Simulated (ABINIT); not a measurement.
# NaHO (P4/nmm): a self-consistent loop beyond G0W0, cycle by cycle, part 2 of 3

Aim: iterate the self-energy on NaHO (P4/nmm) and follow the gap from cycle to cycle.

ABINIT 10.8.3; LDA and many-body steps on it, plane waves. Known limits of the many-body steps: not at the basis limit; coarse k mesh.

So far. Step 5 (evGW0, cycle 1): Against G0W0 in ABINIT (2×2×4 mesh, 57 bands, screening to 106.1 eV, Godby-Needs plasmon pole), the gap moves by +0.575 eV. This first cycle still uses the starting levels; it takes the full correction, at all points of the mesh, and its linearised value is 6.171 eV. Step 6 (evGW0, cycle 2): Against the cycle before, the gap moves by −0.097 eV.

### 7. evGW0, cycle 3

Level of this step: evGW0 on LDA, plane waves, norm-conserving pseudopotentials (ABINIT).

Input file run.abi:

```
acell 3*1.0 Angstrom
rprim 
  4.410346716200 0.000000000000 0.000000000000
  0.000000000000 4.410346716200 0.000000000000
  0.000000000000 0.000000000000 3.215392708200
ntypat 3
znucl 11 1 8
natom 6
typat 1 1 2 2 3 3
xred 
  0.000000000000 0.000000000000 0.000000000000
  0.500000000000 0.500000000000 0.000000000000
  0.000000000000 0.500000000000 0.535675870000
  0.500000000000 0.000000000000 0.464324130000
  0.000000000000 0.500000000000 0.235235840000
  0.500000000000 0.000000000000 0.764764160000
pp_dirpath "pseudos"
pseudos "Na.upf, H.upf, O.upf"
ecut 38
ngkpt 2 2 4
nshiftk 1
shiftk 0 0 0
kptopt 1
chksymbreak 0
istwfk *1
occopt 1
irdwfk 1
optdriver 4
nband 57
gwcalctyp 10
ecutsigx 38
symsigma 1
nkptgw 9
kptgw 
  0.0000000000 0.0000000000 0.0000000000
  0.5000000000 0.0000000000 0.0000000000
  0.5000000000 0.5000000000 0.0000000000
  0.0000000000 0.0000000000 0.2500000000
  0.5000000000 0.0000000000 0.2500000000
  0.5000000000 0.5000000000 0.2500000000
  0.0000000000 0.0000000000 0.5000000000
  0.5000000000 0.0000000000 0.5000000000
  0.5000000000 0.5000000000 0.5000000000
bdgw 
  11 26
  11 26
  11 26
  11 26
  11 26
  11 26
  11 26
  11 26
  11 26
ecuteps 3.9
irdscr 1
ppmodel 1
irdqps 1
indata_prefix "in"
outdata_prefix "out"
tmpdata_prefix "tmp"
```

Launch:

```console
OMP_NUM_THREADS=1 mpirun -n 4 abinit run.abi > log
```

Output:

```text
.Version 10.8.3 of ABINIT. v10.8.2 released Aug 2026.

 Symmetries : space group P4/n m m (#129); Bravais tP (primitive tetrag.)
[... echo of the input left out ...]
== DATASET  1 ==================================================================
-   mpi_nproc: 4, omp_nthreads: 1 (-1 if OMP is not activated)

--- !DatasetInfo
iteration_state: {dtset: 1, }
dimensions: {natom: 6, nkpt: 9, mband: 57, nsppol: 1, nspinor: 1, nspden: 1, mpw: 4789, }
cutoff_energies: {ecut:  38.0, pawecutdg:  -1.0, }
[...]
.  kptgw no:  3; Maximum DeltaE = (   0.012  -0.002) for band index:  9
[...]
.  kptgw no:  8; Maximum DeltaE = (  -0.002   0.000) for band index: 15
.  kptgw no:  9; Maximum DeltaE = (  -0.002  -0.000) for band index: 15

== END DATASET(S) ==============================================================
================================================================================

 -outvars: echo values of variables after computation  --------
           etotal      0.0000000000E+00
            nband          57
             nkpt           9
          spgroup         129
 [... the other variables as echoed above ...]

 Calculation completed.
```

It took 73 s on 4 MPI ranks of Intel Xeon Platinum 8259CL at 2.50GHz (Skylake/Cascade Lake), shared host; peak memory 1.4 GiB; 4.9 min of CPU time.

Numbers from this step:

| Quantity | Value |
| --- | --- |
| quasiparticle gap on the mesh | 6.645 eV |
| gap of the density functional on the mesh | 3.194 eV |
| k of the valence top | 0.5, 0.5, 0 |
| k of the conduction bottom | 0, 0, 0 |
| least direct quasiparticle gap on the computed points | 6.718 eV |

Against the cycle before, the gap moves by −0.004 eV.

### 8. Screening, 2×2×4 mesh, 57 bands, screening to 106.1 eV

This step: RPA screening on LDA, plane waves, norm-conserving pseudopotentials.

Input file run.abi:

```
acell 3*1.0 Angstrom
rprim 
  4.410346716200 0.000000000000 0.000000000000
  0.000000000000 4.410346716200 0.000000000000
  0.000000000000 0.000000000000 3.215392708200
ntypat 3
znucl 11 1 8
natom 6
typat 1 1 2 2 3 3
xred 
  0.000000000000 0.000000000000 0.000000000000
  0.500000000000 0.500000000000 0.000000000000
  0.000000000000 0.500000000000 0.535675870000
  0.500000000000 0.000000000000 0.464324130000
  0.000000000000 0.500000000000 0.235235840000
  0.500000000000 0.000000000000 0.764764160000
pp_dirpath "pseudos"
pseudos "Na.upf, H.upf, O.upf"
ecut 38
ngkpt 2 2 4
nshiftk 1
shiftk 0 0 0
kptopt 1
chksymbreak 0
istwfk *1
occopt 1
irdwfk 1
optdriver 3
nband 57
ecuteps 3.9
inclvkb 2
awtr 1
symchi 1
gwcalctyp 10
mbpt_sciss 3.818 eV
nqptdm 1
qptdm 
  0 0 0
indata_prefix "in"
outdata_prefix "out"
tmpdata_prefix "tmp"
```

Output:

```text
.Version 10.8.3 of ABINIT. v10.8.2 released Aug 2026.

 Symmetries : space group P4/n m m (#129); Bravais tP (primitive tetrag.)
[... echo of the input left out ...]
== DATASET  1 ==================================================================
-   mpi_nproc: 4, omp_nthreads: 1 (-1 if OMP is not activated)

--- !DatasetInfo
iteration_state: {dtset: 1, }
dimensions: {natom: 6, nkpt: 9, mband: 57, nsppol: 1, nspinor: 1, nspden: 1, mpw: 4789, }
cutoff_energies: {ecut:  38.0, pawecutdg:  -1.0, }
electrons: {nelect:   3.20000000E+01, charge:   0.00000000E+00, occopt:   1.00000000E+00, tsmear:   1.00000000E-02, }

 SCREENING: Calculation of the susceptibility and dielectric matrices

 Based on a program developped by R.W. Godby, V. Olevano, G. Onida, and L. Reining.
 Incorporated in ABINIT by V. Olevano, G.-M. Rignanese, and M. Torrent.
.Using double precision arithmetic ; gwpc =  8

[... cell and pseudopotentials left out ...]
--------------------------------------------------------------------------------

 ==== K-mesh for the wavefunctions ====
 Number of points in the irreducible wedge :     9
[... list of points left out ...]
 Together with 16 symmetry operations and time-reversal symmetry
 yields    16 points in the full Brillouin Zone.

 ==== Q-mesh for the screening function ====
 Number of points in the irreducible wedge :     9
[... list of points left out ...]
 Together with 16 symmetry operations and time-reversal symmetry
 yields    16 points in the full Brillouin Zone.

 setmesh: FFT mesh size selected  =    32x   32x   24
          total number of points  =        24576

 vcoul_init : cutoff-mode = AUXILIARY_FUNCTION
 q-points for optical limit:   1
     1)      0.000010    0.000020    0.000030

 Dielectric matrix will be calculated only for some
 selected q points provided by the user through the input variables
 nqptdm and qptdm

- screening: taking advantage of time-reversal symmetry
- Maximum band index for partially occupied states nbvw = 16
- Remaining bands to be divided among processors   nbcw = 41
- Number of bands treated by each node ~10

 rdqps: reading QP wavefunctions of the previous step
        looking for file in_QPS
 file not found, 1st iteration initialized with KS eigenelements

 screening : performing a first self-consistency
 update of the energies in W by a scissor operator
 applying a scissor operator of [eV] :   3.818

 Number of electrons calculated from density =   32.0000; Expected =   32.0000
 average of density, n =  0.075818
 r_s =    1.4657
 omega_plasma =   26.5609 [eV]

 calculating chi0 at frequencies [eV] :
  1    0.000000E+00    0.000000E+00
  2    0.000000E+00    2.656089E+01

--------------------------------------------------------------------------------
  q-point number  1        q = ( 0.000000, 0.000000, 0.000000) [r.l.u.]
--------------------------------------------------------------------------------
[... chi0 elements left out ...]
 For q-point:  0.000010 0.000020 0.000030
  dielectric constant =   1.9934
  dielectric constant without local fields =   2.1326

  Average fulfillment of the sum rule on Im[epsilon] for q-point    1 :     35.11  [%]
[... wings left out ...]
== END DATASET(S) ==============================================================
================================================================================

 -outvars: echo values of variables after computation  --------
           etotal      0.0000000000E+00
            nband          57
             nkpt           9
          spgroup         129
 [... the other variables as echoed above ...]

 Calculation completed.
```

Wall time 9.2 s (4 MPI ranks); peak memory 0.89 GiB; 36 s of CPU time.

Numbers from this step:

```
ε∞ with local fields, on this mesh, along the program's q direction : 1.993
the same without local fields                                       : 2.133
plasma frequency                                                    : 26.56 eV
plane waves in the screening matrix                                 : 161
```

This screening uses the functional's bands under a rigid shift, the mean opening of the cycle before.

### 9. Screening, 2×2×4 mesh, 57 bands, screening to 106.1 eV

This step: RPA screening on LDA from quasiparticle energies, plane waves, norm-conserving pseudopotentials.

Changes to run.abi since step 8:

```diff
@@ -33,7 +33,14 @@
 symchi 1
+irdqps 1
 gwcalctyp 10
-mbpt_sciss 3.818 eV
-nqptdm 1
+nqptdm 8
 qptdm 
-  0 0 0
+  0.5000000000 0.0000000000 0.0000000000
+  0.5000000000 0.5000000000 0.0000000000
+  0.0000000000 0.0000000000 0.2500000000
+  0.5000000000 0.0000000000 0.2500000000
+  0.5000000000 0.5000000000 0.2500000000
+  0.0000000000 0.0000000000 0.5000000000
+  0.5000000000 0.0000000000 0.5000000000
+  0.5000000000 0.5000000000 0.5000000000
 indata_prefix "in"
```

Input file mrgscr.stdin:

```
2
merged
q0_SCR
out_SCR
1
```

Launch:

```console
OMP_NUM_THREADS=1 mpirun -n 4 abinit run.abi > log; mrgscr < mrgscr.stdin
```

Output:

```text
.Version 10.8.3 of ABINIT. v10.8.2 released Aug 2026.

 Symmetries : space group P4/n m m (#129); Bravais tP (primitive tetrag.)
[... echo of the input left out ...]
== DATASET  1 ==================================================================
-   mpi_nproc: 4, omp_nthreads: 1 (-1 if OMP is not activated)

--- !DatasetInfo
iteration_state: {dtset: 1, }
dimensions: {natom: 6, nkpt: 9, mband: 57, nsppol: 1, nspinor: 1, nspden: 1, mpw: 4789, }
cutoff_energies: {ecut:  38.0, pawecutdg:  -1.0, }
[...]
q-point number  1        q = ( 0.500000, 0.000000, 0.000000) [r.l.u.]
--------------------------------------------------------------------------------
[... chi0 elements left out ...]
  Average fulfillment of the sum rule on Im[epsilon] for q-point    2 :     43.25  [%]

--------------------------------------------------------------------------------
  q-point number  2        q = ( 0.500000, 0.500000, 0.000000) [r.l.u.]
--------------------------------------------------------------------------------
[... chi0 elements left out ...]
  Average fulfillment of the sum rule on Im[epsilon] for q-point    3 :     40.38  [%]

 [... 6 further q-points ...]
```

Run time: 20 s. Hardware: 4 MPI ranks; peak memory 0.71 GiB; 79 s of CPU time.

Numbers from this step:

```yaml
plasma_frequency: 26.56 eV
plane_waves_in_the_screening_matrix: 161
```

This screening reads the quasiparticle levels of the cycle before.

### 10. evGW, cycle 1

This step: evGW on LDA, plane waves, norm-conserving pseudopotentials.

Changes to run.abi since step 9:

```diff
@@ -27,12 +27,10 @@
 irdwfk 1
-optdriver 3
+optdriver 4
 nband 57
-ecuteps 3.9
-inclvkb 2
-awtr 1
-symchi 1
-irdqps 1
 gwcalctyp 10
-nqptdm 8
-qptdm 
+ecutsigx 38
+symsigma 1
+nkptgw 9
+kptgw 
+  0.0000000000 0.0000000000 0.0000000000
   0.5000000000 0.0000000000 0.0000000000
@@ -45,2 +43,16 @@
   0.5000000000 0.5000000000 0.5000000000
+bdgw 
+  11 26
+  11 26
+  11 26
+  11 26
+  11 26
+  11 26
+  11 26
+  11 26
+  11 26
+ecuteps 3.9
+irdscr 1
+ppmodel 1
+irdqps 1
 indata_prefix "in"
```

Launch:

```console
OMP_NUM_THREADS=1 mpirun -n 4 abinit run.abi > log
```

Output:

```text
.Version 10.8.3 of ABINIT. v10.8.2 released Aug 2026.

 Symmetries : space group P4/n m m (#129); Bravais tP (primitive tetrag.)
[... echo of the input left out ...]
== DATASET  1 ==================================================================
-   mpi_nproc: 4, omp_nthreads: 1 (-1 if OMP is not activated)

--- !DatasetInfo
iteration_state: {dtset: 1, }
dimensions: {natom: 6, nkpt: 9, mband: 57, nsppol: 1, nspinor: 1, nspden: 1, mpw: 4789, }
cutoff_energies: {ecut:  38.0, pawecutdg:  -1.0, }
[...]
.  kptgw no:  3; Maximum DeltaE = (   0.342  -0.000) for band index:  3
[...]
.  kptgw no:  8; Maximum DeltaE = (   0.330  -0.000) for band index:  1
.  kptgw no:  9; Maximum DeltaE = (  -0.451  -0.000) for band index: 15

== END DATASET(S) ==============================================================
================================================================================

 -outvars: echo values of variables after computation  --------
           etotal      0.0000000000E+00
            nband          57
             nkpt           9
          spgroup         129
 [... the other variables as echoed above ...]

 Calculation completed.
```

Wall time 72 s (4 MPI ranks); peak memory 1.4 GiB; 4.8 min of CPU time.

Numbers from this step:

| Property | Result |
| --- | --- |
| quasiparticle gap on the mesh | 7.475 eV |
| gap of the density functional on the mesh | 3.194 eV |
| k of the valence top | 0.5, 0.5, 0 |
| k of the conduction bottom | 0, 0, 0 |
| least direct quasiparticle gap on the computed points | 7.55 eV |

Against G0W0 in ABINIT (2×2×4 mesh, 57 bands, screening to 106.1 eV, Godby-Needs plasmon pole), the gap moves by +1.304 eV.

### 11. Screening, 2×2×4 mesh, 57 bands, screening to 106.1 eV

This step: RPA screening on LDA, plane waves, norm-conserving pseudopotentials.

Input file run.abi:

```
acell 3*1.0 Angstrom
rprim 
  4.410346716200 0.000000000000 0.000000000000
  0.000000000000 4.410346716200 0.000000000000
  0.000000000000 0.000000000000 3.215392708200
ntypat 3
znucl 11 1 8
natom 6
typat 1 1 2 2 3 3
xred 
  0.000000000000 0.000000000000 0.000000000000
  0.500000000000 0.500000000000 0.000000000000
  0.000000000000 0.500000000000 0.535675870000
  0.500000000000 0.000000000000 0.464324130000
  0.000000000000 0.500000000000 0.235235840000
  0.500000000000 0.000000000000 0.764764160000
pp_dirpath "pseudos"
pseudos "Na.upf, H.upf, O.upf"
ecut 38
ngkpt 2 2 4
nshiftk 1
shiftk 0 0 0
kptopt 1
chksymbreak 0
istwfk *1
occopt 1
irdwfk 1
optdriver 3
nband 57
ecuteps 3.9
inclvkb 2
awtr 1
symchi 1
gwcalctyp 10
mbpt_sciss 4.702 eV
nqptdm 1
qptdm 
  0 0 0
indata_prefix "in"
outdata_prefix "out"
tmpdata_prefix "tmp"
```

Output:

```text
.Version 10.8.3 of ABINIT. v10.8.2 released Aug 2026.

 Symmetries : space group P4/n m m (#129); Bravais tP (primitive tetrag.)
[... echo of the input left out ...]
== DATASET  1 ==================================================================
-   mpi_nproc: 4, omp_nthreads: 1 (-1 if OMP is not activated)

--- !DatasetInfo
iteration_state: {dtset: 1, }
dimensions: {natom: 6, nkpt: 9, mband: 57, nsppol: 1, nspinor: 1, nspden: 1, mpw: 4789, }
cutoff_energies: {ecut:  38.0, pawecutdg:  -1.0, }
[...]
[... chi0 elements left out ...]
 For q-point:  0.000010 0.000020 0.000030
  dielectric constant =   1.9405
  dielectric constant without local fields =   2.0685

  Average fulfillment of the sum rule on Im[epsilon] for q-point    1 :     36.09  [%]
[... wings left out ...]
== END DATASET(S) ==============================================================
================================================================================

 -outvars: echo values of variables after computation  --------
           etotal      0.0000000000E+00
            nband          57
             nkpt           9
          spgroup         129
 [... the other variables as echoed above ...]

 Calculation completed.
```

Wall time 8.8 s (4 MPI ranks); peak memory 0.75 GiB; 35 s of CPU time.

Numbers from this step:

```
ε∞ with local fields, on this mesh, along the program's q direction : 1.940
the same without local fields                                       : 2.068
plasma frequency                                                    : 26.56 eV
plane waves in the screening matrix                                 : 161
```

This screening uses the functional's bands under a rigid shift, the mean opening of the cycle before.

### 12. Screening, 2×2×4 mesh, 57 bands, screening to 106.1 eV

This step: RPA screening on LDA from quasiparticle energies, plane waves, norm-conserving pseudopotentials.

Changes to run.abi since step 11:

```diff
@@ -33,7 +33,14 @@
 symchi 1
+irdqps 1
 gwcalctyp 10
-mbpt_sciss 4.702 eV
-nqptdm 1
+nqptdm 8
 qptdm 
-  0 0 0
+  0.5000000000 0.0000000000 0.0000000000
+  0.5000000000 0.5000000000 0.0000000000
+  0.0000000000 0.0000000000 0.2500000000
+  0.5000000000 0.0000000000 0.2500000000
+  0.5000000000 0.5000000000 0.2500000000
+  0.0000000000 0.0000000000 0.5000000000
+  0.5000000000 0.0000000000 0.5000000000
+  0.5000000000 0.5000000000 0.5000000000
 indata_prefix "in"
```

mrgscr.stdin is that of step 9.

Launch:

```console
OMP_NUM_THREADS=1 mpirun -n 4 abinit run.abi > log; mrgscr < mrgscr.stdin
```

Output:

```text
.Version 10.8.3 of ABINIT. v10.8.2 released Aug 2026.

 Symmetries : space group P4/n m m (#129); Bravais tP (primitive tetrag.)
[... echo of the input left out ...]
== DATASET  1 ==================================================================
-   mpi_nproc: 4, omp_nthreads: 1 (-1 if OMP is not activated)

--- !DatasetInfo
iteration_state: {dtset: 1, }
dimensions: {natom: 6, nkpt: 9, mband: 57, nsppol: 1, nspinor: 1, nspden: 1, mpw: 4789, }
cutoff_energies: {ecut:  38.0, pawecutdg:  -1.0, }
[...]
q-point number  1        q = ( 0.500000, 0.000000, 0.000000) [r.l.u.]
--------------------------------------------------------------------------------
[... chi0 elements left out ...]
  Average fulfillment of the sum rule on Im[epsilon] for q-point    2 :     44.31  [%]

--------------------------------------------------------------------------------
  q-point number  2        q = ( 0.500000, 0.500000, 0.000000) [r.l.u.]
--------------------------------------------------------------------------------
[... chi0 elements left out ...]
  Average fulfillment of the sum rule on Im[epsilon] for q-point    3 :     41.28  [%]

 [... 6 further q-points ...]
```

The job ended after 20 s (4 MPI ranks; peak memory 0.71 GiB).

Numbers from this step:

| Item | Value |
| --- | --- |
| plasma frequency | 26.56 eV |
| plane waves in the screening matrix | 161 |

This screening reads the quasiparticle levels of the cycle before.

### 13. evGW, cycle 2

This step: evGW on LDA, plane waves, norm-conserving pseudopotentials.

Changes to run.abi since step 12:

```diff
@@ -27,12 +27,10 @@
 irdwfk 1
-optdriver 3
+optdriver 4
 nband 57
-ecuteps 3.9
-inclvkb 2
-awtr 1
-symchi 1
-irdqps 1
 gwcalctyp 10
-nqptdm 8
-qptdm 
+ecutsigx 38
+symsigma 1
+nkptgw 9
+kptgw 
+  0.0000000000 0.0000000000 0.0000000000
   0.5000000000 0.0000000000 0.0000000000
@@ -45,2 +43,16 @@
   0.5000000000 0.5000000000 0.5000000000
+bdgw 
+  11 26
+  11 26
+  11 26
+  11 26
+  11 26
+  11 26
+  11 26
+  11 26
+  11 26
+ecuteps 3.9
+irdscr 1
+ppmodel 1
+irdqps 1
 indata_prefix "in"
```

Launch:

```console
OMP_NUM_THREADS=1 mpirun -n 4 abinit run.abi > log
```

Output:

```text
.Version 10.8.3 of ABINIT. v10.8.2 released Aug 2026.

 Symmetries : space group P4/n m m (#129); Bravais tP (primitive tetrag.)
[... echo of the input left out ...]
== DATASET  1 ==================================================================
-   mpi_nproc: 4, omp_nthreads: 1 (-1 if OMP is not activated)

--- !DatasetInfo
iteration_state: {dtset: 1, }
dimensions: {natom: 6, nkpt: 9, mband: 57, nsppol: 1, nspinor: 1, nspden: 1, mpw: 4789, }
cutoff_energies: {ecut:  38.0, pawecutdg:  -1.0, }
[...]
.  kptgw no:  3; Maximum DeltaE = (   0.053  -0.000) for band index:  3
[...]
.  kptgw no:  8; Maximum DeltaE = (   0.049  -0.000) for band index:  1
.  kptgw no:  9; Maximum DeltaE = (   0.051  -0.000) for band index:  1

== END DATASET(S) ==============================================================
================================================================================

 -outvars: echo values of variables after computation  --------
           etotal      0.0000000000E+00
            nband          57
             nkpt           9
          spgroup         129
 [... the other variables as echoed above ...]

 Calculation completed.
```

Wall time 73 s (4 MPI ranks); peak memory 1.4 GiB; 4.9 min of CPU time.

Numbers from this step:

- quasiparticle gap on the mesh: 7.602 eV
- gap of the density functional on the mesh: 3.194 eV
- k of the valence top: 0.5, 0.5, 0
- k of the conduction bottom: 0, 0, 0
- least direct quasiparticle gap on the computed points: 7.676 eV

Against the cycle before, the gap moves by +0.127 eV.

[end of part 2 of 3]

[Paths, hosts, dates, memory and timing lines, banners, echoed tables and standing remarks are left out of the program output.]

[Logs are printed without paths, hosts, clocks, repeated set-up lines and the standing remarks that a program may print on its own settings, such as how far it seeks lower states.]

[Runs of the session that timed out or met a known fault of the program may be left out.]

[Hosts, paths, dates, database ids (printed as entryN), source tags and the programs' standing remarks are cut or masked in the printed files.]

[G0W0 gaps are taken among the corrected bands and points alone; a level outside them can change the order at an edge.]

[Where the unnamed code stands beside ABINIT at settings called matched, ABINIT's density can come from a denser mesh and the files from another edition; pairs whose starting gaps differed by over 0.03 eV were left out, so agreement reads better than it is.]
